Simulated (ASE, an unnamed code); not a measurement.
**A faulty run on void in Li4MoO5 (60 atoms)**

Program: the unnamed code. The cell: 24 Li, 6 Mo and 30 O.

Input file input.yaml:

```yaml
crystal:
  lattice:
    - [10.128, 0.0, 0.0]
    - [-2.03763, 10.03318, 0.0]
    - [-1.56694, -2.83053, 7.01707]
  atoms:
    - { symbol: Li, position: [0.10778, 0.20006, 0.90403] }
    - { symbol: Li, position: [0.25325, 0.00211, 0.00083] }
    - { symbol: Li, position: [0.14701, 0.30643, 0.60233] }
    - { symbol: Li, position: [0.35026, 0.19586, 0.39523] }
    - { symbol: Li, position: [0.99986, 0.99828, 0.50103] }
    - { symbol: Li, position: [0.21238, 0.40022, 0.29084] }
    - { symbol: Li, position: [0.29144, 0.09983, 0.70545] }
    - { symbol: Mo, position: [0.05754, 0.11231, 0.22286] }
    - { symbol: O, position: [0.16799, 0.09228, 0.43226] }
    - { symbol: O, position: [0.06352, 0.41032, 0.03895] }
    - { symbol: O, position: [0.43448, 0.08788, 0.95587] }
    - { symbol: O, position: [0.028, 0.28141, 0.3336] }
    - { symbol: O, position: [0.47313, 0.21881, 0.6688] }
    - { symbol: O, position: [0.11033, 0.49598, 0.74702] }
    - { symbol: O, position: [0.39152, 0.00596, 0.25171] }
    - { symbol: O, position: [0.2122, 0.19525, 0.15424] }
    - { symbol: O, position: [0.2899, 0.30249, 0.84364] }
    - { symbol: Li, position: [0.10545, 0.69907, 0.90408] }
    [... 36 atom lines left out ...]
    - { symbol: O, position: [0.56705, 0.91232, 0.04237] }
    - { symbol: O, position: [0.93299, 0.58937, 0.96048] }
    - { symbol: O, position: [0.97411, 0.71569, 0.66689] }
    - { symbol: O, position: [0.61085, 0.99891, 0.75351] }
    - { symbol: O, position: [0.8879, 0.50729, 0.25288] }
    - { symbol: O, position: [0.71256, 0.69636, 0.16296] }
kpoints:
  mp_grid: { grid: [2, 2, 2] }
hamiltonian:
  xc: pbe
scf:
  occupations: { method: fermi_dirac, width: 0.05 }
  eigensolver: { kind: { support_functions: { accuracy: normal } } }
  max_iter: 100
output:
  forces: true
```

Started as:

```bash
$ dft run input.yaml --threads 4 --pin off --max-ram 8192MiB --backend cpu --events-out ev --progress --plain --runs-dir out
```

Output:

```text
Error: YAML parse error: error: line 73 column 47: unknown variant `normal`, expected one of low, medium, high
  --> <input>:73:47
   |
71 | scf:
72 |   occupations: { method: fermi_dirac, width: 0.05 }
73 |   eigensolver: { kind: { support_functions: { accuracy: normal } } }
   |                                               ^ unknown variant `normal`, expected one of low, medium, high
74 |   max_iter: 100
75 | output:
   |
```

It took 0.02 s on 4 threads of Intel Xeon Platinum 8488C (Sapphire Rapids), shared host; peak memory 0.029 GiB.

What is at fault here, and what would mend it?

An unknown accuracy word: support_functions.accuracy = "normal".

The fix is to type low, medium or high.

The program refused it before any cycle.

[Logs are printed without paths, hosts, clocks, repeated set-up lines and the standing remarks that a program may print on its own settings, such as how far it seeks lower states.]

[Hosts, paths, dates, database ids (printed as entryN), source tags and the programs' standing remarks are cut or masked in the printed files.]
